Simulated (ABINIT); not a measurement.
Two runs on FeAs2 (Lollingite).

```xyz
6
Lattice="5.3012 0.0000 0.0000 0.0000 5.9858 0.0000 0.0000 0.0000 2.8822" Properties=species:S:1:pos:R:3 pbc="T T T"
Fe    0.0000    0.0000    0.0000
Fe    2.6506    2.9929    1.4411
As    0.9346    2.1693    0.0000
As    4.3666    3.8165    0.0000
As    3.5852    0.8236    1.4411
As    1.7160    5.1622    1.4411
```

The cell and positions come from the Crystallography Open Database and are kept as given unless a step says otherwise.

The first (ABINIT, G0W0 on LDA, norm-conserving files, 2×2×4 mesh, 148 bands, screening to 141.5 eV, Godby-Needs plasmon pole) moved the gap on the mesh from 0.27 eV to 0.35 eV.

Q: What gap does the second give (ABINIT, G0W0 on LDA, norm-conserving files, 2×2×4 mesh, 148 bands, screening to 141.5 eV, contour deformation)?

0.36 eV, that is +0.01 eV from the first. These two treatments agree here; that need not hold for other pole counts or grids.

The 2×2×4 mesh is coarse for this cell, which bears on the long-range parts of exchange and screening.

The RPA ε∞ on this mesh reaches over 25; with a narrow direct gap a coarse mesh can overstate it, and the correction is then too small.

Measured cost of this study's runs, whether or not they are used above (ABINIT, LDA, FeAs2, 6 atoms, cutoff 65 Ha), all on 8 MPI ranks of Arm Neoverse V2, shared host:

| run | k-mesh | bands | screening cutoff | frequencies | wall time |
| --- | --- | --- | --- | --- | --- |
| SCF | 4×4×6 | – | – | – | 11 min |
| states at fixed density | 2×2×4 | 300 | – | – | 8.8 min |
| screening | 2×2×4 | 148 | 5.2 Ha | plasmon pole | 5.2 min |
| G0W0 self-energy | 2×2×4 | 148 | 5.2 Ha | plasmon pole | 36 s |
| screening | 2×2×4 | 148 | 5.2 Ha | – | 11 min |
| G0W0 self-energy | 2×2×4 | 148 | 5.2 Ha | contour deformation | 32 s |

Each time is that of one step. Some steps read the files of earlier runs, which need not all be listed here.

[Paths, hosts, dates, memory and timing lines, banners, echoed tables and standing remarks are left out of the program output.]

[Logs are printed without paths, hosts, clocks, repeated set-up lines and the standing remarks that a program may print on its own settings, such as how far it seeks lower states.]

[Runs of the session that timed out or met a known fault of the program may be left out.]

[Hosts, paths, dates, database ids (printed as entryN), source tags and the programs' standing remarks are cut or masked in the printed files.]

[G0W0 gaps are taken among the corrected bands and points alone; a level outside them can change the order at an edge.]

[Where the unnamed code stands beside ABINIT at settings called matched, ABINIT's density can come from a denser mesh and the files from another edition; pairs whose starting gaps differed by over 0.03 eV were left out, so agreement reads better than it is.]
